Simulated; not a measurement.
# Preparing CsCaBr3 (Pm-3m) as a host crystal, part 2 of 3

Aim: the runs on the perfect crystal CsCaBr3 (Pm-3m) that a defect calculation needs first.

Plane-wave PAW DFT, PBEsol; relaxation of the host's cell and atoms; PAW set soft_1 (the session's first sound run).

So far. Step 3 (Dielectric tensors of the host): The electronic dielectric tensor is isotropic, 3.15. The static dielectric tensor is isotropic, 14.79.

## 4. Defect free supercell relaxed in its symmetry

This cell, the one that will hold the defects, is built from the relaxed host. Symmetry fixes every atom, so this run gives the energy of the symmetric cell at the supercell's k-points, the reference for the test of stability.

This step: plane-wave PAW DFT, PBEsol; relaxation of the defect-free supercell in its symmetry; PAW set soft_1.

System of this step: CsCaBr3 (Pm-3m). Symmetry: Pm-3m, No. 221, cubic system. Conventional cell: a = 5.638 Å, b = 5.638 Å, c = 5.638 Å, α = 90.00°, β = 90.00°, γ = 90.00°. Cs has 12 Br at 3.99 Å nearest. Nearest to Ca lie 6 Br at 2.82 Å. Nearest to Br lie 2 Ca at 2.82 Å and 4 Cs at 3.99 Å. Farther neighbours and most contacts between anions are not listed.

pristine.symmetric/input.yaml reads:

```yaml
crystal:
  lattice:
    - [11.2752021066, 0.0, 0.0]
    - [0.0, 11.2752021066, 0.0]
    - [0.0, 0.0, 11.2752021066]
  atoms:
    - { symbol: Cs, position: [0.0, 0.0, 0.0] }
    - { symbol: Ca, position: [0.25, 0.25, 0.25] }
    - { symbol: Br, position: [0.25, 0.0, 0.25] }
    - { symbol: Br, position: [0.0, 0.25, 0.25] }
    - { symbol: Br, position: [0.25, 0.25, 0.0] }
    - { symbol: Cs, position: [0.0, 0.0, 0.5] }
    - { symbol: Ca, position: [0.25, 0.25, 0.75] }
    - { symbol: Br, position: [0.25, 0.0, 0.75] }
    - { symbol: Br, position: [0.0, 0.25, 0.75] }
    - { symbol: Br, position: [0.25, 0.25, 0.5] }
    - { symbol: Cs, position: [0.0, 0.5, 0.0] }
    - { symbol: Ca, position: [0.25, 0.75, 0.25] }
    - { symbol: Br, position: [0.25, 0.5, 0.25] }
    - { symbol: Br, position: [0.0, 0.75, 0.25] }
    - { symbol: Br, position: [0.25, 0.75, 0.0] }
    - { symbol: Cs, position: [0.0, 0.5, 0.5] }
    - { symbol: Ca, position: [0.25, 0.75, 0.75] }
    - { symbol: Br, position: [0.25, 0.5, 0.75] }
    - { symbol: Br, position: [0.0, 0.75, 0.75] }
    - { symbol: Br, position: [0.25, 0.75, 0.5] }
    - { symbol: Cs, position: [0.5, 0.0, 0.0] }
    - { symbol: Ca, position: [0.75, 0.25, 0.25] }
    - { symbol: Br, position: [0.75, 0.0, 0.25] }
    - { symbol: Br, position: [0.5, 0.25, 0.25] }
    - { symbol: Br, position: [0.75, 0.25, 0.0] }
    - { symbol: Cs, position: [0.5, 0.0, 0.5] }
    - { symbol: Ca, position: [0.75, 0.25, 0.75] }
    - { symbol: Br, position: [0.75, 0.0, 0.75] }
    - { symbol: Br, position: [0.5, 0.25, 0.75] }
    - { symbol: Br, position: [0.75, 0.25, 0.5] }
    - { symbol: Cs, position: [0.5, 0.5, 0.0] }
    - { symbol: Ca, position: [0.75, 0.75, 0.25] }
    - { symbol: Br, position: [0.75, 0.5, 0.25] }
    - { symbol: Br, position: [0.5, 0.75, 0.25] }
    - { symbol: Br, position: [0.75, 0.75, 0.0] }
    - { symbol: Cs, position: [0.5, 0.5, 0.5] }
    - { symbol: Ca, position: [0.75, 0.75, 0.75] }
    - { symbol: Br, position: [0.75, 0.5, 0.75] }
    - { symbol: Br, position: [0.5, 0.75, 0.75] }
    - { symbol: Br, position: [0.75, 0.75, 0.5] }
basis:
  ecutwfc: 420
  xc_grid: 2
hamiltonian:
  xc: pbesol
  pseudopotentials: { kind: paw, paw: { folder: soft_1 }, xc_functional: pbe }
kpoints:
  mp_grid: { grid: [1, 1, 1] }
scf:
  occupations: { method: fermi_dirac, width: 0.01 }
  max_iter: 100
  lower_state_search: "off"
output:
  forces: true
relax:
  f_tol: 0.015
  max_steps: 60
  escape_saddle: false
checkpoint:
  write: "../pristine.symmetric.run"
  compress: false
  write_wavefunctions: false
  write_every: 100000
```

Command:

```console
$ dft run input.yaml --threads 8 --pin off --max-ram 17899MiB --backend cpu --events-out ev --progress --plain --runs-dir out
```

Numbers of over 12 decimals in the logs are rounded to 6 here.

Log:

```text
[...]
Crystal: 40 atoms, lattice volume = 1433.419 Å³
Basis set: ecut = 420 eV, 28017 PW (Γ), exchange–correlation on 160×160×160 points (8 copies of the dense FFT grid, shifted against one another)
Bands: 200, of which v1, the nominal top of the filled ones, is band 160 counted from 1 (159 counted from 0)
Symmetry: 384 space group operations
[...]
k-points: 1
[...]
SCF iter   1: F=—  HF=-124806.830055 eV  |F-HF|=—  |Δ(HF+E_count)|=         —  Δρ=3.70e-2  dr2=3.90e1  ethr=3.10e-3  ⟨swp⟩=13.0  Hψ=1263  notcnv=0  defer=1
[...]
SCF iter   9: F=-124791.601736 eV  HF=-124791.601736 eV  |F-HF|=7.77e-9  |Δ(HF+E_count)|=   3.30e-7  Δρ=5.43e-7  dr2=7.37e-9  ethr=3.13e-11  ⟨swp⟩=4.0  Hψ=576  notcnv=0
SCF 1 converged in 9 iterations: F = -124791.601736 eV  dr2 = 7.37e-9
[...]
relax step   1: F+E_penalty+E_count = -124791.60173606 eV  Δ(F+E_penalty+E_count) = +0.000e0 eV  max|allowed force component| = 5.094e-24 eV/Å  Δτ_max = 0.0000 Å  (9 SCF iters, accepted)
SCF converged after 9 iterations
Free energy (F): -124791.601736 eV
[...]
Internal energy: -124791.601736 eV  (E = F + TS)
E sigma→0 (E₀):  -124791.601736 eV
Fermi energy:    4.692393 eV
[...]
--- Relaxed structure (1 steps of the walk, 1 accepted, 0 SCFs on fresh bases) ---
[...]
atoms:
    - { symbol: Cs, position: [0.0, 0.0, 0.0] }
    - { symbol: Ca, position: [0.25, 0.25, 0.25] }
    - { symbol: Br, position: [0.25, 0.0, 0.25] }
    - { symbol: Br, position: [0.0, 0.25, 0.25] }
    - { symbol: Br, position: [0.25, 0.25, 0.0] }
    - { symbol: Cs, position: [0.0, 0.0, 0.5] }
    - { symbol: Ca, position: [0.25, 0.25, 0.750000] }
    - { symbol: Br, position: [0.25, 0.0, 0.750000] }
    - { symbol: Br, position: [0.0, 0.25, 0.750000] }
    - { symbol: Br, position: [0.25, 0.25, 0.5] }
    - { symbol: Cs, position: [0.0, 0.5, 0.0] }
    - { symbol: Ca, position: [0.25, 0.750000, 0.25] }
    - { symbol: Br, position: [0.25, 0.5, 0.25] }
    - { symbol: Br, position: [0.0, 0.750000, 0.25] }
    - { symbol: Br, position: [0.25, 0.750000, 0.0] }
    - { symbol: Cs, position: [0.0, 0.5, 0.5] }
    - { symbol: Ca, position: [0.25, 0.750000, 0.750000] }
    - { symbol: Br, position: [0.25, 0.5, 0.750000] }
    - { symbol: Br, position: [0.0, 0.750000, 0.750000] }
    - { symbol: Br, position: [0.25, 0.750000, 0.5] }
    - { symbol: Cs, position: [0.5, 0.0, 0.0] }
    - { symbol: Ca, position: [0.750000, 0.25, 0.25] }
    - { symbol: Br, position: [0.750000, 0.0, 0.25] }
    - { symbol: Br, position: [0.5, 0.25, 0.25] }
    - { symbol: Br, position: [0.750000, 0.25, 0.0] }
    - { symbol: Cs, position: [0.5, 0.0, 0.5] }
    - { symbol: Ca, position: [0.750000, 0.25, 0.750000] }
    - { symbol: Br, position: [0.750000, 0.0, 0.750000] }
    - { symbol: Br, position: [0.5, 0.25, 0.750000] }
    - { symbol: Br, position: [0.750000, 0.25, 0.5] }
    - { symbol: Cs, position: [0.5, 0.5, 0.0] }
    - { symbol: Ca, position: [0.750000, 0.750000, 0.25] }
    - { symbol: Br, position: [0.750000, 0.5, 0.25] }
    - { symbol: Br, position: [0.5, 0.750000, 0.25] }
    - { symbol: Br, position: [0.750000, 0.750000, 0.0] }
    - { symbol: Cs, position: [0.5, 0.5, 0.5] }
    - { symbol: Ca, position: [0.750000, 0.750000, 0.750000] }
    - { symbol: Br, position: [0.750000, 0.5, 0.750000] }
    - { symbol: Br, position: [0.5, 0.750000, 0.750000] }
    - { symbol: Br, position: [0.750000, 0.750000, 0.5] }
```

It took 3.3 s on 8 threads of AMD EPYC 9B14 (Zen 4), shared host; peak memory 1.4 GiB; 19 s of CPU time.

The forces vanish from the start, and no atom moves.

## 5. Defect free supercell relaxed from displaced atoms

This step: plane-wave PAW DFT, PBEsol; relaxation of the defect-free supercell from random displacements, a test of the host's stability; PAW set soft_1.

pristine.rattled/input.yaml, as its differences from pristine.symmetric/input.yaml of step 4:

```diff
@@ -62,6 +62,6 @@
   f_tol: 0.015
-  max_steps: 60
-  escape_saddle: false
+  max_steps: 120
+  random_displacement: { amplitude: 0.06, seed: 268 }
 checkpoint:
-  write: "../pristine.symmetric.run"
+  write: "../pristine.rattled.run"
   compress: false
```

Log:

```text
[...]
Crystal: 40 atoms, lattice volume = 1433.419 Å³
Basis set: ecut = 420 eV, 28017 PW (Γ), exchange–correlation on 160×160×160 points (8 copies of the dense FFT grid, shifted against one another)
Bands: 200, of which v1, the nominal top of the filled ones, is band 160 counted from 1 (159 counted from 0)
Symmetry: 1 space group operations
k-points: 1
[...]
SCF iter   1: F=—  HF=-124806.799479 eV  |F-HF|=—  |Δ(HF+E_count)|=         —  Δρ=3.72e-2  dr2=3.96e1  ethr=3.10e-3  ⟨swp⟩=10.0  Hψ=1061  notcnv=0  defer=3
[...]
SCF iter   7: F=-124791.396998 eV  HF=-124791.396985 eV  |F-HF|=1.24e-5  |Δ(HF+E_count)|=   6.06e-5  Δρ=1.51e-5  dr2=5.20e-6  ethr=1.76e-9  ⟨swp⟩=5.0  Hψ=645  notcnv=0
SCF 1 converged in 7 iterations: F = -124791.396998 eV  dr2 = 5.20e-6
[...]
relax step   1: F+E_penalty+E_count = -124791.39699770 eV  Δ(F+E_penalty+E_count) = +0.000e0 eV  max|allowed force component| = 3.874e-1 eV/Å  Δτ_max = 0.0000 Å  (7 SCF iters, dr2 threshold 5.63e-6 eV, accepted)
[...]
relax step   2: F+E_penalty+E_count = -124791.57817763 eV  Δ(F+E_penalty+E_count) = -1.812e-1 eV  max|allowed force component| = 1.070e-1 eV/Å  Δτ_max = 0.0760 Å  (5 SCF iters, dr2 threshold 9.38e-6 eV, accepted)
relax step   3: F+E_penalty+E_count = -124791.62163961 eV  Δ(F+E_penalty+E_count) = -4.346e-2 eV  max|allowed force component| = 4.084e-2 eV/Å  Δτ_max = 0.2000 Å  (6 SCF iters, dr2 threshold 7.16e-7 eV, accepted)
relax step   4: F+E_penalty+E_count = -124791.66310964 eV  Δ(F+E_penalty+E_count) = -4.147e-2 eV  max|allowed force component| = 1.048e-1 eV/Å  Δτ_max = 0.1970 Å  (7 SCF iters, accepted)
relax step   5: F+E_penalty+E_count = -124791.72219033 eV  Δ(F+E_penalty+E_count) = -5.908e-2 eV  max|allowed force component| = 1.965e-1 eV/Å  Δτ_max = 0.1931 Å  (6 SCF iters, dr2 threshold 1.60e-6 eV, accepted)
relax step   6: F+E_penalty+E_count = -124791.84425721 eV  Δ(F+E_penalty+E_count) = -1.221e-1 eV  max|allowed force component| = 3.526e-2 eV/Å  Δτ_max = 0.2000 Å  (6 SCF iters, dr2 threshold 3.86e-5 eV, accepted)
relax step   7: F+E_penalty+E_count = -124791.84425745 eV  Δ(F+E_penalty+E_count) = -2.427e-7 eV  max|allowed force component| = 3.513e-2 eV/Å  Δτ_max = 0.0000 Å  (3 SCF iters, accepted)
relax step   8: F+E_penalty+E_count = -124791.88602606 eV  Δ(F+E_penalty+E_count) = -4.177e-2 eV  max|allowed force component| = 1.778e-2 eV/Å  Δτ_max = 0.2000 Å  (7 SCF iters, accepted)
relax step   9: F+E_penalty+E_count = -124791.89592118 eV  Δ(F+E_penalty+E_count) = -9.895e-3 eV  max|allowed force component| = 7.954e-2 eV/Å  Δτ_max = 0.1951 Å  (7 SCF iters, accepted)
relax step  10: F+E_penalty+E_count = -124791.90137110 eV  Δ(F+E_penalty+E_count) = -5.450e-3 eV  max|allowed force component| = 6.221e-2 eV/Å  Δτ_max = 0.0937 Å  (5 SCF iters, dr2 threshold 1.62e-6 eV, accepted)
relax step  11: F+E_penalty+E_count = -124791.94855780 eV  Δ(F+E_penalty+E_count) = -4.719e-2 eV  max|allowed force component| = 1.801e-2 eV/Å  Δτ_max = 0.2000 Å  (6 SCF iters, dr2 threshold 2.37e-6 eV, accepted)
relax step  12: F+E_penalty+E_count = -124791.93783766 eV  Δ(F+E_penalty+E_count) = +1.072e-2 eV  max|allowed force component| = 7.529e-2 eV/Å  Δτ_max = 0.1951 Å  (7 SCF iters, rejected (line search))
relax step  13: F+E_penalty+E_count = -124791.96147929 eV  Δ(F+E_penalty+E_count) = -1.292e-2 eV  max|allowed force component| = 9.187e-3 eV/Å  Δτ_max = 0.0825 Å  (7 SCF iters, accepted)
relax step  14: F+E_penalty+E_count = -124791.96113189 eV  Δ(F+E_penalty+E_count) = +3.474e-4 eV  max|allowed force component| = 2.831e-2 eV/Å  Δτ_max = 0.0829 Å  (6 SCF iters, rejected (line search))
relax step  15: F+E_penalty+E_count = -124791.96350636 eV  Δ(F+E_penalty+E_count) = -2.027e-3 eV  max|allowed force component| = 4.658e-3 eV/Å  Δτ_max = 0.0403 Å  (6 SCF iters, accepted)
SCF iter   1: F=—  HF=-124791.966404 eV  |F-HF|=—  |Δ(HF+E_count)|=         —  Δρ=4.16e-4  dr2=4.21e-3  ethr=6.24e-6  ⟨swp⟩=4.0  Hψ=446  notcnv=0  defer=33
[...]
SCF iter   6: F=-124791.963559 eV  HF=-124791.963559 eV  |F-HF|=7.20e-9  |Δ(HF+E_count)|=   1.68e-7  Δρ=4.81e-7  dr2=5.33e-9  ethr=3.13e-11  ⟨swp⟩=4.0  Hψ=547  notcnv=0
SCF 16 converged in 6 iterations: F = -124791.963559 eV  dr2 = 5.33e-9
relax step  16: F+E_penalty+E_count = -124791.96355876 eV  Δ(F+E_penalty+E_count) = -5.240e-5 eV  max|allowed force component| = 1.015e-2 eV/Å  Δτ_max = 0.0219 Å  (6 SCF iters, accepted)
SCF converged after 6 iterations
Free energy (F): -124791.963559 eV
[...]
Internal energy: -124791.963559 eV  (E = F + TS)
E sigma→0 (E₀):  -124791.963559 eV
Fermi energy:    4.596711 eV
[...]
--- Forces (eV/Å), atoms counted from 1 ---
  atom   1  Cs    -0.00166887     0.00625242    -0.00034511
  atom   2  Ca    -0.00155123    -0.00141404    -0.00651876
  atom   3  Br     0.00326320    -0.00549568    -0.00160616
  atom   4  Br    -0.00220699     0.00215987     0.00297215
  atom   5  Br     0.01014972     0.00290275    -0.00007217
  atom   6  Cs     0.00148308    -0.00524327     0.00069020
  atom   7  Ca    -0.00236688    -0.00235605     0.00726137
  atom   8  Br     0.00353178    -0.00484793     0.00140705
  atom   9  Br    -0.00261887     0.00333123    -0.00344120
  atom  10  Br    -0.00070315     0.00799780    -0.00013277
  atom  11  Cs    -0.00644172    -0.00386441     0.00039527
  atom  12  Ca    -0.00080448     0.00108893     0.00353782
  atom  13  Br     0.00049061    -0.00395820    -0.00030371
  atom  14  Br     0.00024086    -0.00150434    -0.00095085
  atom  15  Br     0.00467164     0.00541474    -0.00046006
  atom  16  Cs    -0.00092672     0.00299298    -0.00035531
  atom  17  Ca    -0.00100770     0.00093846    -0.00224771
  atom  18  Br     0.00129503    -0.00338855     0.00061274
  atom  19  Br     0.00112385    -0.00082663    -0.00005365
  atom  20  Br     0.00063450    -0.00081970    -0.00065241
  atom  21  Cs     0.00027680     0.00386513    -0.00013196
  atom  22  Ca     0.00049727    -0.00082224    -0.00231814
  atom  23  Br    -0.00263729     0.00238669     0.00130643
  atom  24  Br    -0.00292006    -0.00065579    -0.00055226
  atom  25  Br    -0.00354532     0.00039004     0.00072492
  atom  26  Cs     0.00686124    -0.00203568     0.00027271
  atom  27  Ca     0.00067142    -0.00115992     0.00204923
  atom  28  Br    -0.00268973    -0.00089499    -0.00174987
  atom  29  Br    -0.00395050    -0.00000446     0.00002751
  atom  30  Br     0.00257659    -0.00265321     0.00110147
  atom  31  Cs    -0.00011994    -0.00803093     0.00057389
  atom  32  Ca     0.00343150     0.00266152     0.00555581
  atom  33  Br     0.00126414     0.00227087    -0.00064860
  atom  34  Br    -0.00167529     0.00206378    -0.00097599
  atom  35  Br    -0.00489985    -0.00646437     0.00032859
  atom  36  Cs     0.00189369     0.00522100    -0.00027312
  atom  37  Ca     0.00329597     0.00302221    -0.00550339
  atom  38  Br     0.00061608    -0.00060241    -0.00015784
  atom  39  Br    -0.00140559     0.00330615     0.00045756
  atom  40  Br    -0.00413061    -0.00122908     0.00017592
  max |Σ_I F_I| component: 5.33e-6 eV/Å
--- Relaxed structure (16 steps of the walk, 14 accepted, 0 SCFs on fresh bases) ---
  F+E_penalty+E_count = -124791.96355876 eV   max|allowed force component| = 1.015e-2 eV/Å
  atoms:
    - { symbol: Cs, position: [0.025052, -0.015059, -5.346599817881102e-5] }
    - { symbol: Ca, position: [0.249302, 0.250523, 0.250226] }
    - { symbol: Br, position: [0.284223, 0.000477, 0.220667] }
    - { symbol: Br, position: [-0.000663, 0.215617, 0.221040] }
    - { symbol: Br, position: [0.273865, 0.280010, -0.000119] }
    - { symbol: Cs, position: [-0.026073, 0.016235, 0.499853] }
    - { symbol: Ca, position: [0.249353, 0.250532, 0.749515] }
    - { symbol: Br, position: [0.284242, 0.000458, 0.779131] }
    - { symbol: Br, position: [-0.000615, 0.215479, 0.778763] }
    - { symbol: Br, position: [0.222866, 0.218588, 0.499884] }
    - { symbol: Cs, position: [0.015073, 0.476872, -0.000129] }
    - { symbol: Ca, position: [0.249770, 0.750494, 0.249927] }
    - { symbol: Br, position: [0.215084, 0.500517, 0.279349] }
    - { symbol: Br, position: [-0.000198, 0.785250, 0.279082] }
    - { symbol: Br, position: [0.219867, 0.723181, -0.000106] }
    - { symbol: Cs, position: [-0.015894, 0.524190, 0.499890] }
    - { symbol: Ca, position: [0.249748, 0.750500, 0.749820] }
    - { symbol: Br, position: [0.214964, 0.500498, 0.720428] }
    - { symbol: Br, position: [-0.000237, 0.785279, 0.720792] }
    - { symbol: Br, position: [0.280491, 0.776160, 0.499898] }
    - { symbol: Cs, position: [0.515199, -0.023655, -0.000104] }
    - { symbol: Ca, position: [0.749373, 0.250466, 0.249747] }
    - { symbol: Br, position: [0.714760, 0.000506, 0.279137] }
    - { symbol: Br, position: [0.499264, 0.285101, 0.278615] }
    - { symbol: Br, position: [0.719080, 0.224534, -0.000152] }
    - { symbol: Cs, position: [0.483616, 0.024357, 0.499854] }
    - { symbol: Ca, position: [0.749464, 0.250615, 0.749969] }
    - { symbol: Br, position: [0.714713, 0.000669, 0.720651] }
    - { symbol: Br, position: [0.499324, 0.285121, 0.721218] }
    - { symbol: Br, position: [0.778278, 0.277830, 0.499840] }
    - { symbol: Cs, position: [0.522057, 0.485038, -0.000120] }
    - { symbol: Ca, position: [0.749784, 0.750458, 0.249564] }
    - { symbol: Br, position: [0.783903, 0.500465, 0.220461] }
    - { symbol: Br, position: [0.499870, 0.715706, 0.220799] }
    - { symbol: Br, position: [0.776863, 0.782208, -0.000124] }
    - { symbol: Cs, position: [0.476828, 0.515548, 0.499912] }
    - { symbol: Ca, position: [0.749735, 0.750593, 0.750169] }
    - { symbol: Br, position: [0.784013, 0.500619, 0.779336] }
    - { symbol: Br, position: [0.499843, 0.715566, 0.778996] }
    - { symbol: Br, position: [0.724381, 0.720758, 0.499877] }
```

The job ended after 30 s (8 threads; peak memory 1.4 GiB).

Relaxation path:

```
step  energy less that of the first step (eV)  largest force component (eV/Å)
   1                                   0.0000                          0.3874
   2                                  -0.1812                          0.1070
   3                                  -0.2246                          0.0408
   4                                  -0.2661                          0.1048
   5                                  -0.3252                          0.1965
   6                                  -0.4473                          0.0353
   7                                  -0.4473                          0.0351
   8                                  -0.4890                          0.0178
   9                                  -0.4989                          0.0795
  10                                  -0.5044                          0.0622
  11                                  -0.5516                          0.0180
  12                                  -0.5408                          0.0753
  13                                  -0.5645                          0.0092
  14                                  -0.5641                          0.0283
  15                                  -0.5665                          0.0047
  16                                  -0.5666                          0.0101
```

Relaxation steps 12, 14 were tried and not accepted.

The atoms that moved most (Å, from the sites as typed, ahead of the random displacement, the mean shift of all atoms taken out):

```
atom      dx      dy      dz  length
Br28  -0.392   0.002  -0.330   0.512
Br39   0.004  -0.393   0.328   0.512
Br23  -0.392   0.001   0.330   0.512
Br14   0.003   0.392   0.329   0.512
Br18  -0.390   0.000  -0.332   0.512
 Br8   0.392   0.000   0.330   0.512
Br19   0.003   0.393  -0.328   0.512
 Br3   0.391   0.000  -0.329   0.512
```

Final coordinates:

```xyz
40
Lattice="11.2752 0.0000 0.0000 0.0000 11.2752 0.0000 0.0000 0.0000 11.2752" Properties=species:S:1:pos:R:3 pbc="T T T"
Cs    0.2825   -0.1698   -0.0006
Ca    2.8109    2.8247    2.8213
Br    3.2047    0.0054    2.4881
Br   -0.0075    2.4311    2.4923
Br    3.0879    3.1572   -0.0013
Cs   -0.2940    0.1831    5.6359
Ca    2.8115    2.8248    8.4509
Br    3.2049    0.0052    8.7849
Br   -0.0069    2.4296    8.7807
Br    2.5129    2.4646    5.6363
Cs    0.1700    5.3768   -0.0015
Ca    2.8162    8.4620    2.8180
Br    2.4251    5.6434    3.1497
Br   -0.0022    8.8539    3.1467
Br    2.4790    8.1540   -0.0012
Cs   -0.1792    5.9103    5.6364
Ca    2.8160    8.4620    8.4544
Br    2.4238    5.6432    8.1230
Br   -0.0027    8.8542    8.1271
Br    3.1626    8.7514    5.6364
Cs    5.8090   -0.2667   -0.0012
Ca    8.4493    2.8241    2.8160
Br    8.0591    0.0057    3.1473
Br    5.6293    3.2146    3.1414
Br    8.1078    2.5317   -0.0017
Cs    5.4529    0.2746    5.6360
Ca    8.4504    2.8257    8.4561
Br    8.0585    0.0075    8.1255
Br    5.6300    3.2148    8.1319
Br    8.7752    3.1326    5.6358
Cs    5.8863    5.4689   -0.0014
Ca    8.4540    8.4616    2.8139
Br    8.8387    5.6428    2.4857
Br    5.6361    8.0697    2.4896
Br    8.7593    8.8196   -0.0014
Cs    5.3763    5.8129    5.6366
Ca    8.4534    8.4631    8.4583
Br    8.8399    5.6446    8.7872
Br    5.6358    8.0682    8.7833
Br    8.1675    8.1267    5.6362
```

The relaxation ends 14 meV an atom lower than the displaced start, with a largest force component of 0.010 eV/Å.

(Continued in part 3 of 3.)

[Logs are printed without paths, hosts, clocks, repeated set-up lines and the standing remarks that a program may print on its own settings, such as how far it seeks lower states.]

[Hosts, paths, dates, database ids (printed as entryN), source tags and the programs' standing remarks are cut or masked in the printed files.]

[Runs of the host that timed out are not shown.]

[For some hosts the program warned that the k-mesh of the response run may be too coarse for force constants and the static dielectric constant; such warnings are not always shown.]
